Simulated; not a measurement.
# Li2SiF6 (P321): relaxation for a chemical potential

Wanted: Li2SiF6 (P321) at rest, in the settings of the defect cells.

Program: an electronic-structure code. Level of theory: plane-wave PAW DFT, PBEsol; relaxation of a reference phase for chemical potentials; PAW set soft_1. Results are calculated unless marked as measured.

## Step 1: The structure

Symmetry: P321, No. 150, trigonal system. The conventional cell has a = 8.129 Å, b = 8.129 Å, c = 4.473 Å, α = 90.00°, β = 90.00°, γ = 120.00°. Nearest to Li lie 6 F at 1.91 to 2.07 Å. Li has 6 F at 1.95 to 2.12 Å nearest. Si has 6 F at 1.69 Å nearest. Si has 6 F at 1.70 Å nearest. Nearest to F lie 1 Si at 1.69 Å and 2 Li at 1.91 to 2.12 Å. F has 1 Si at 1.70 Å and 2 Li at 1.95 to 2.07 Å nearest. Farther neighbours and most contacts between anions are not listed.

## Step 2: Reference phase

Cell and atoms are relaxed together, until forces and stress fall under their thresholds.

File pbesol/input.yaml:

```yaml
crystal:
  lattice:
    - [8.1289797, 0.0, 0.0]
    - [-4.0644899, 7.039903, 0.0]
    - [0.0, 0.0, 4.4729845]
  atoms:
    - { symbol: Li, position: [0.29735916, 0.0, 0.5] }
    - { symbol: Li, position: [0.70264084, 0.70264084, 0.5] }
    - { symbol: Li, position: [0.0, 0.29735916, 0.5] }
    - { symbol: Li, position: [0.63241697, 0.0, 0.0] }
    - { symbol: Li, position: [0.36758303, 0.36758303, 0.0] }
    - { symbol: Li, position: [0.0, 0.63241697, 0.0] }
    - { symbol: Si, position: [0.0, 0.0, 0.0] }
    - { symbol: Si, position: [0.66666667, 0.33333333, 0.51185853] }
    - { symbol: Si, position: [0.33333333, 0.66666667, 0.48814147] }
    - { symbol: F, position: [0.90526307, 0.80186998, 0.78502004] }
    - { symbol: F, position: [0.89660691, 0.09473693, 0.78502004] }
    - { symbol: F, position: [0.19813002, 0.10339309, 0.78502004] }
    - { symbol: F, position: [0.09473693, 0.89660691, 0.21497996] }
    - { symbol: F, position: [0.80186998, 0.90526307, 0.21497996] }
    - { symbol: F, position: [0.10339309, 0.19813002, 0.21497996] }
    - { symbol: F, position: [0.58209589, 0.44624347, 0.7282062] }
    - { symbol: F, position: [0.86414758, 0.41790411, 0.7282062] }
    - { symbol: F, position: [0.55375653, 0.13585242, 0.7282062] }
    - { symbol: F, position: [0.41790411, 0.86414758, 0.2717938] }
    - { symbol: F, position: [0.44624347, 0.58209589, 0.2717938] }
    - { symbol: F, position: [0.13585242, 0.55375653, 0.2717938] }
    - { symbol: F, position: [0.2249205, 0.75648904, 0.70409677] }
    - { symbol: F, position: [0.53156854, 0.7750795, 0.70409677] }
    - { symbol: F, position: [0.24351096, 0.46843146, 0.70409677] }
    - { symbol: F, position: [0.7750795, 0.53156854, 0.29590323] }
    - { symbol: F, position: [0.75648904, 0.2249205, 0.29590323] }
    - { symbol: F, position: [0.46843146, 0.24351096, 0.29590323] }
basis:
  ecutwfc: 420
  xc_grid: 2
hamiltonian:
  xc: pbesol
  pseudopotentials: { kind: paw, paw: { folder: soft_1 }, xc_functional: pbe }
kpoints:
  mp_grid: { grid: [4, 4, 6] }
scf:
  occupations: { method: fermi_dirac, width: 0.01 }
  max_iter: 150
output:
  forces: true
  stress: true
relax:
  f_tol: 0.01
  max_steps: 60
  cell: {}
checkpoint:
  write: "../pbesol.run"
  compress: false
  write_wavefunctions: false
  write_every: 100000
```

The run is started by

```sh
dft run input.yaml --threads 4 --pin off --max-ram 6594MiB --backend cpu --events-out ev --progress --plain --runs-dir out
```

Numbers of over 12 decimals in the logs are rounded to 6 here.

The program printed:

```text
[... repeated set-up lines and file paths are left out, and long positions are rounded to six places ...]
Engine: dft, aarch64-unknown-linux-gnu
Pseudopotentials: kind: paw
Pseudopotential: Li, paw, valence charge 3, recommended cutoff 420 eV (normal), soft_1/Li.paw
Pseudopotential: Si, paw, valence charge 4, recommended cutoff 420 eV (normal), soft_1/Si.paw
Pseudopotential: F, paw, valence charge 7, recommended cutoff 420 eV (normal), soft_1/F.paw
Functional definition: PBEsol
  exchange = pbesol_x
  correlation = pbesol_c
Crystal: 27 atoms, lattice volume = 255.977 Å³
Basis set: ecut = 420 eV, 5049 PW (Γ), exchange–correlation on 120×120×60 points (8 copies of the dense FFT grid, shifted against one another)
Bands: 105, of which v1, the nominal top of the filled ones, is band 78 counted from 1 (77 counted from 0)
Symmetry: 6 space group operations
Space group: P321 (ITA 150), of the structure as read, at distance tolerance 6.3e-5 Å
k-points: 18 of 96 (time reversal used)
Non-local potential: Li, projectors of the file, l = 0: 3, l = 1: 2, l = 2: 1
Non-local potential: Si, projectors of the file, l = 0: 2, l = 1: 2, l = 2: 1
Non-local potential: F, projectors of the file, l = 0: 2, l = 1: 2, l = 2: 1
PAW form: soft (Blöchl's): semilocal exchange-correlation on the pseudo side does not see the compensation charge
PAW frozen core: Si, regenerated for the run's functional, and the local potential with it (the file was generated under x = pbe(κ = 0.804, μ = 0.219515), c = pbe(β = 0.066725))
PAW frozen core: F, regenerated for the run's functional, and the local potential with it (the file was generated under x = pbe(κ = 0.804, μ = 0.219515), c = pbe(β = 0.066725))
PAW one-centre angular grid: Li, 110 points (default); XC on 64 Gauss nodes
PAW one-centre angular grid: Si, 110 points (default); XC on 64 Gauss nodes
PAW one-centre angular grid: F, 110 points (default); XC on 64 Gauss nodes
Initial density: superposition of atomic densities (chi_scale 0.1, normalization cell, long waves kept (reshape's long-wave potential 0.03 eV rms))
Initial wavefunctions: pseudopotential atomic-orbital guess
Functional: x = pbesol(κ = 0.804, μ = 0.123457), c = pbesol(β = 0.046)
SCF iter   1: F=—  HF=-17526.588647 eV  |F-HF|=—  |Δ(HF+E_count)|=         —  Δρ=6.49e-2  dr2=8.00e0  ethr=3.10e-3  ⟨swp⟩=5.9  Hψ=8173  notcnv=0  defer=170
preconditioner: auto → Resta (q_TF=auto, 2.512 Å⁻¹)  ε∞=2.8  [insulator: Δε(μ)=8.716 eV  Ē_g=21.022 eV  σ=0.010 eV  W_gap=1.00  n_scr=68 (ndim 8)  ℏωp=27.9 eV  f_vac=0.001  D(μ)=0.00/eV (n_scr^D=0)  ε∞_Penn≈2.8]
SCF iter   2: F=—  HF=-17525.661204 eV  |F-HF|=—  |Δ(HF+E_count)|=   9.27e-1  Δρ=3.10e-2  dr2=1.57e0  ethr=3.10e-3  ⟨swp⟩=2.3  Hψ=3156  notcnv=0  defer=352
SCF iter   3: F=—  HF=-17525.590178 eV  |F-HF|=—  |Δ(HF+E_count)|=   7.10e-2  Δρ=1.19e-2  dr2=3.08e-1  ethr=1.01e-3  ⟨swp⟩=2.8  Hψ=2546  notcnv=0  defer=352
SCF iter   4: F=—  HF=-17525.560213 eV  |F-HF|=—  |Δ(HF+E_count)|=   3.00e-2  Δρ=1.84e-3  dr2=9.49e-3  ethr=1.98e-4  ⟨swp⟩=3.0  Hψ=2764  notcnv=0  defer=352
SCF iter   5: F=—  HF=-17525.567442 eV  |F-HF|=—  |Δ(HF+E_count)|=   7.23e-3  Δρ=3.10e-4  dr2=2.52e-4  ethr=6.08e-6  ⟨swp⟩=3.0  Hψ=2880  notcnv=0  defer=352
SCF iter   6: F=—  HF=-17525.567835 eV  |F-HF|=—  |Δ(HF+E_count)|=   3.93e-4  Δρ=1.33e-4  dr2=2.53e-5  ethr=1.62e-7  ⟨swp⟩=2.0  Hψ=3076  notcnv=0  defer=352
SCF iter   7: F=—  HF=-17525.568111 eV  |F-HF|=—  |Δ(HF+E_count)|=   2.76e-4  Δρ=7.16e-5  dr2=7.27e-6  ethr=1.62e-8  ⟨swp⟩=2.0  Hψ=3132  notcnv=0  defer=352
SCF iter   8: F=—  HF=-17525.568112 eV  |F-HF|=—  |Δ(HF+E_count)|=   1.06e-6  Δρ=1.16e-5  dr2=3.06e-7  ethr=4.66e-9  ⟨swp⟩=2.0  Hψ=2504  notcnv=0  defer=352
SCF iter   9: F=-17525.568113 eV  HF=-17525.568113 eV  |F-HF|=2.15e-8  |Δ(HF+E_count)|=   6.25e-7  Δρ=4.83e-6  dr2=4.09e-8  ethr=6.41e-11  ⟨swp⟩=4.1  Hψ=5752  notcnv=0
SCF 1 converged in 9 iterations: F = -17525.568113 eV  dr2 = 4.09e-8
  greatest PAW one-centre occupation: 1.000 electrons in one spin orbital (limit 2), on the Li atom at site 2 (counted from 0), in its partial waves of l = 0
relax step   1: F+E_penalty+E_count = -17525.56811297 eV  Δ(F+E_penalty+E_count) = +0.000e0 eV  max|allowed force component| = 4.888e-2 eV/Å  Δτ_max = 0.0000 Å  P = +2.301 GPa  Ω = 255.977 Å³  (9 SCF iters, dr2 threshold 1.00e-7 eV, accepted)
[... the SCF cycles and remarks between the steps are left out from here to the last step ...]
relax step   2: F+E_penalty+E_count = -17525.59356566 eV  Δ(F+E_penalty+E_count) = -2.545e-2 eV  max|allowed force component| = 2.796e-2 eV/Å  Δτ_max = 0.0069 Å  P = +1.385 GPa  Ω = 259.315 Å³  energy of the carried Pulay correction = -9.999e-3 eV  (5 SCF iters, dr2 threshold 2.70e-6 eV, accepted)
relax step   3: F+E_penalty+E_count = -17525.60012606 eV  Δ(F+E_penalty+E_count) = -6.560e-3 eV  max|allowed force component| = 1.095e-2 eV/Å  Δτ_max = 0.0106 Å  P = +0.044 GPa  Ω = 264.660 Å³  energy of the carried Pulay correction = -2.574e-2 eV  (5 SCF iters, dr2 threshold 2.70e-6 eV, accepted)
relax step   4: F+E_penalty+E_count = -17525.59952021 eV  Δ(F+E_penalty+E_count) = +6.058e-4 eV  max|allowed force component| = 6.844e-3 eV/Å  Δτ_max = 0.0016 Å  P = -0.007 GPa  Ω = 264.922 Å³  energy of the carried Pulay correction = -2.651e-2 eV  (5 SCF iters, dr2 threshold 1.40e-8 eV, accepted)
relax step   5: F+E_penalty+E_count = -17525.63386172 eV  Δ(F+E_penalty+E_count) = -3.434e-2 eV  max|allowed force component| = 6.710e-3 eV/Å  Δτ_max = 0.0000 Å  P = +0.270 GPa  Ω = 264.922 Å³  stress off target by 3.30e-1 GPa  SCF on the basis re-selected at this cell (its energy is not comparable with the rows above)  (6 SCF iters)
relax step   6: F+E_penalty+E_count = -17525.63168903 eV  Δ(F+E_penalty+E_count) = +2.173e-3 eV  max|allowed force component| = 3.559e-3 eV/Å  Δτ_max = 0.0058 Å  P = +0.048 GPa  Ω = 266.131 Å³  energy of the carried Pulay correction = -3.555e-3 eV  (5 SCF iters, dr2 threshold 2.73e-7 eV, accepted)
relax step   7: F+E_penalty+E_count = -17525.63517320 eV  Δ(F+E_penalty+E_count) = -3.484e-3 eV  max|allowed force component| = 3.514e-3 eV/Å  Δτ_max = 0.0000 Å  P = +0.061 GPa  Ω = 266.131 Å³  stress off target by 6.76e-2 GPa  SCF on the basis re-selected at this cell (its energy is not comparable with the rows above)  (5 SCF iters)
relax step   8: F+E_penalty+E_count = -17525.63431182 eV  Δ(F+E_penalty+E_count) = +8.614e-4 eV  max|allowed force component| = 2.714e-3 eV/Å  Δτ_max = 0.0016 Å  P = +0.003 GPa  Ω = 266.462 Å³  energy of the carried Pulay correction = -9.600e-4 eV  (5 SCF iters, dr2 threshold 1.14e-8 eV, accepted)
iter 1 solved again at ethr=2.58e-7 eV; its pass at ethr=3.10e-3 eV (dr2=4.03e-4 eV) is discarded
SCF iter   1: F=—  HF=-17525.634985 eV  |F-HF|=—  |Δ(HF+E_count)|=         —  Δρ=1.44e-5  dr2=8.87e-8  ethr=2.58e-7  ⟨swp⟩=9.9  Hψ=14407  notcnv=0  defer=5
eigensolver tolerance schedule: the retry pair's looser diagonalisation over-reported the residual by 4541.82 of it (diagonalisation noise at 0.61 of the residual, at the tolerance the schedule requests for it); [...]
SCF iter   2: F=—  HF=-17525.635396 eV  |F-HF|=—  |Δ(HF+E_count)|=   4.12e-4  Δρ=6.02e-6  dr2=2.64e-8  ethr=5.69e-11  ⟨swp⟩=3.3  Hψ=4025  notcnv=0  defer=4
SCF iter   3: F=—  HF=-17525.635396 eV  |F-HF|=—  |Δ(HF+E_count)|=   1.24e-8  Δρ=2.94e-6  dr2=3.95e-9  ethr=1.69e-11  ⟨swp⟩=2.9  Hψ=2806  notcnv=0  defer=4
SCF iter   4: F=-17525.635396 eV  HF=-17525.635396 eV  |F-HF|=3.64e-12  |Δ(HF+E_count)|=   5.17e-9  Δρ=2.52e-7  dr2=1.90e-10  ethr=1.00e-12  ⟨swp⟩=2.6  Hψ=6932  notcnv=0
SCF 9 converged in 4 iterations: F = -17525.635396 eV  dr2 = 1.90e-10
relax step   9: F+E_penalty+E_count = -17525.63539607 eV  Δ(F+E_penalty+E_count) = -1.084e-3 eV  max|allowed force component| = 2.707e-3 eV/Å  Δτ_max = 0.0000 Å  P = +0.005 GPa  Ω = 266.462 Å³  stress off target by 6.60e-3 GPa  SCF on the basis re-selected at this cell (its energy is not comparable with the rows above)  (4 SCF iters)
basis re-selected at this cell: Δ(F+E_penalty+E_count) = -1.084e-3 eV, ΔP = +0.002 GPa vs the last step (what re-selecting the basis moved, of the pressure what is left beyond the Pulay correction that the steps carried, after the strain that the cell walked [...]
SCF converged after 4 iterations
Free energy (F): -17525.635396 eV
Harris-Foulkes:  -17525.635396 eV  (|F-HF|=3.64e-12)
Internal energy: -17525.635396 eV  (E = F + TS)
E sigma→0 (E₀):  -17525.635396 eV
Fermi energy:    4.900478 eV
--- Per-component energies (eV) ---
  E_band       = -1338.066598
  E_kinetic    = 3815.081514
  E_local      = -11771.234380  (includes V_loc(G=0)·N_el)
  E_nonlocal   = 1517.413186
  E_hartree    = 4253.267407
  E_xc         = -1595.246939
  E_vxc        = -1987.073641  (∫ρ·V_xc dr)
  E_paw        = -5200.432721  (= ΣΔE_a)
  E_vpaw       = -1418.802065  (= ΣTr[D̂ρ^β])
  E_aug_tail   = 0.014200  (compensation charges beyond the density's cutoff)
  E_ewald      = -8545.356313
  E_core_change = 0.858650  (= ΣΔE_core)
  E_smearing   = -0.000000  (= −TS)
  E_closure    = 0.000000  (closes the sum)
  Σ components = -17525.635396   (vs F -17525.635396, Δ=0.00e0)
--- Forces (eV/Å), atoms counted from 1 ---
  atom   1  Li    -0.00211732    -0.00000000     0.00000000
  atom   2  Li     0.00105866     0.00183365     0.00000000
  atom   3  Li     0.00105866    -0.00183365     0.00000000
  atom   4  Li    -0.00140485    -0.00000000    -0.00000000
  atom   5  Li     0.00070242     0.00121663    -0.00000000
  atom   6  Li     0.00070242    -0.00121663    -0.00000000
  atom   7  Si    -0.00000000    -0.00000000    -0.00000000
  atom   8  Si     0.00000000     0.00000000     0.00158106
  atom   9  Si    -0.00000000    -0.00000000    -0.00158106
  atom  10  F     -0.00270690     0.00038780     0.00047933
  atom  11  F      0.00168930     0.00215035     0.00047933
  atom  12  F      0.00101761    -0.00253815     0.00047933
  atom  13  F      0.00101761     0.00253815    -0.00047933
  atom  14  F      0.00168930    -0.00215035    -0.00047933
  atom  15  F     -0.00270690    -0.00038780    -0.00047933
  atom  16  F     -0.00095154    -0.00254603     0.00032005
  atom  17  F     -0.00172915     0.00209707     0.00032005
  atom  18  F      0.00268069     0.00044896     0.00032005
  atom  19  F      0.00268069    -0.00044896    -0.00032005
  atom  20  F     -0.00172915    -0.00209707    -0.00032005
  atom  21  F     -0.00095154     0.00254603    -0.00032005
  atom  22  F     -0.00070862    -0.00168288    -0.00018255
  atom  23  F     -0.00110310     0.00145512    -0.00018255
  atom  24  F      0.00181173     0.00022775    -0.00018255
  atom  25  F      0.00181173    -0.00022775     0.00018255
  atom  26  F     -0.00110310    -0.00145512     0.00018255
  atom  27  F     -0.00070862     0.00168288     0.00018255
  max |Σ_I F_I| component: 4.34e-19 eV/Å
--- Stress (GPa, compression-positive) ---
        0.004861      -0.000000       0.000000
       -0.000000       0.004861       0.000000
        0.000000       0.000000       0.006600
  P = ⅓ Tr σ = 0.0054 GPa (0.054 kbar)
--- Relaxed structure (6 steps of the walk, 6 accepted, 3 SCFs on fresh bases) ---
  F+E_penalty+E_count = -17525.63539607 eV   max|allowed force component| = 2.707e-3 eV/Å   (the final SCF, on the basis selected at the relaxed cell)
  cell:  # Å, volume = 266.4621 Å³
    - [8.216233, 2.9177367250236623e-8, 4.4680773972326905e-18]
    - [-4.108117, 7.115467, -8.93615484943017e-18]
    - [2.4585669665282213e-18, -4.2583628998373656e-18, 4.557842]
  atoms:
    - { symbol: Li, position: [0.296264, 0, 0.5] }
    - { symbol: Li, position: [0.703736, 0.703736, 0.5] }
    - { symbol: Li, position: [5.551115123248485e-17, 0.296264, 0.5] }
    - { symbol: Li, position: [0.631037, 1.0031260647461194e-19, 0] }
    - { symbol: Li, position: [0.368963, 0.368963, 0] }
    - { symbol: Li, position: [0, 0.631037, 1.2960415694330744e-19] }
    - { symbol: Si, position: [0, 0, 0] }
    - { symbol: Si, position: [0.666667, 0.333333, 0.513347] }
    - { symbol: Si, position: [0.333333, 0.666667, 0.486653] }
    - { symbol: F, position: [0.906088, 0.803338, 0.788265] }
    - { symbol: F, position: [0.897250, 0.093912, 0.788265] }
    - { symbol: F, position: [0.196662, 0.102750, 0.788265] }
    - { symbol: F, position: [0.093912, 0.897250, 0.211735] }
    - { symbol: F, position: [0.803338, 0.906088, 0.211735] }
    - { symbol: F, position: [0.102750, 0.196662, 0.211735] }
    - { symbol: F, position: [0.582667, 0.445200, 0.726644] }
    - { symbol: F, position: [0.862533, 0.417333, 0.726644] }
    - { symbol: F, position: [0.554800, 0.137467, 0.726644] }
    - { symbol: F, position: [0.417333, 0.862533, 0.273356] }
    - { symbol: F, position: [0.445200, 0.582667, 0.273356] }
    - { symbol: F, position: [0.137467, 0.554800, 0.273356] }
    - { symbol: F, position: [0.226504, 0.756494, 0.699393] }
    - { symbol: F, position: [0.529990, 0.773496, 0.699393] }
    - { symbol: F, position: [0.243506, 0.470010, 0.699393] }
    - { symbol: F, position: [0.773496, 0.529990, 0.300607] }
    - { symbol: F, position: [0.756494, 0.226504, 0.300607] }
    - { symbol: F, position: [0.470010, 0.243506, 0.300607] }
```

Wall time 96 s (4 threads of Arm Neoverse V1, shared host); peak memory 1 GiB; 6.2 min of CPU time.

Step by step:

```
step  energy less that of the first step (eV)  largest force component (eV/Å)  pressure (GPa)  volume (Å³)
   1                                   0.0000                          0.0489            2.30       255.98
   2                                  -0.0255                          0.0280            1.38       259.31
   3                                  -0.0320                          0.0110            0.04       264.66
   4                                  -0.0314                          0.0068           -0.01       264.92
   5                                  -0.0657                          0.0067            0.27       264.92
   6                                  -0.0636                          0.0036            0.05       266.13
   7                                  -0.0671                          0.0035            0.06       266.13
   8                                  -0.0662                          0.0027            0.00       266.46
  9*                                  -0.0673                          0.0027            0.01       266.46
```

Relaxation steps marked * repeat the geometry before them on a plane-wave basis chosen anew for their cell, so energy and pressure can jump there. The log counts 3 steps on a newly chosen plane-wave basis, not all of them marked here; energy and pressure can jump at such steps.

Forces are held to the 6 operations that the run works with; a distortion that breaks them can't arise in this run.

```
conventional cell, symmetrised  before  after  change
                         a (Å)   8.129  8.216  +1.1 %
                         b (Å)   8.129  8.216  +1.1 %
                         c (Å)   4.473  4.558  +1.9 %
              volume (Å³/atom)    9.48   9.87  +4.1 %
```

The atoms that moved most (Å, as changes of fractional coordinates times the final cell):

```
atom      dx      dy      dz  length
 F24  -0.007   0.011  -0.021   0.025
 F25  -0.007  -0.011   0.021   0.025
 F22   0.013   0.000  -0.021   0.025
 F26  -0.006   0.011   0.021   0.025
 F27   0.013   0.000   0.021   0.025
 F23  -0.006  -0.011  -0.021   0.025
 F10   0.001   0.010   0.015   0.018
 F13  -0.009   0.005  -0.015   0.018
```

The relaxed structure:

```
Li Si F
1.0
     8.21623    0.00000    0.00000
    -4.10812    7.11547    0.00000
     0.00000    0.00000    4.55784
Li Si F
6 3 18
Direct
  0.29626 0.00000 0.50000
  0.70374 0.70374 0.50000
  0.00000 0.29626 0.50000
  0.63104 0.00000 0.00000
  0.36896 0.36896 0.00000
  0.00000 0.63104 0.00000
  0.00000 0.00000 0.00000
  0.66667 0.33333 0.51335
  0.33333 0.66667 0.48665
  0.90609 0.80334 0.78826
  0.89725 0.09391 0.78826
  0.19666 0.10275 0.78826
  0.09391 0.89725 0.21174
  0.80334 0.90609 0.21174
  0.10275 0.19666 0.21174
  0.58267 0.44520 0.72664
  0.86253 0.41733 0.72664
  0.55480 0.13747 0.72664
  0.41733 0.86253 0.27336
  0.44520 0.58267 0.27336
  0.13747 0.55480 0.27336
  0.22650 0.75649 0.69939
  0.52999 0.77350 0.69939
  0.24351 0.47001 0.69939
  0.77350 0.52999 0.30061
  0.75649 0.22650 0.30061
  0.47001 0.24351 0.30061
```

Numbers from this step:

* energy per atom on the program's zero: -649.0976 eV

The relaxation ends with a largest force component of 0.0027 eV/Å and a pressure of 0.01 GPa.

## Step 3: Outcome

| Quantity | Value |
| --- | --- |
| formation energy from Li (bcc), Si (diamond) and F (F2 molecule) | -3.165 eV/atom |
| volume per atom, start and end | 9.48 and 9.87 Å³ |
| cell vectors at the end, lengths | 8.216, 8.216, 4.558 Å |

**Reading.** The cell grew by 4.1 % in volume. First to last step the energy falls by 0.067 eV, across changes of basis; the largest move, 0.025 Å, is that of F24 and 5 other atoms alike. The energy per atom is on the program's own zero and has a meaning only in differences between runs alike.

[Logs are printed without paths, hosts, clocks, repeated set-up lines and the standing remarks that a program may print on its own settings, such as how far it seeks lower states.]

[Elemental Th, Pa, Ac and Ra were run at their measured lattice, without relaxation.]

[Hosts, paths, dates, database ids (printed as entryN), source tags and the programs' standing remarks are cut or masked in the printed files.]
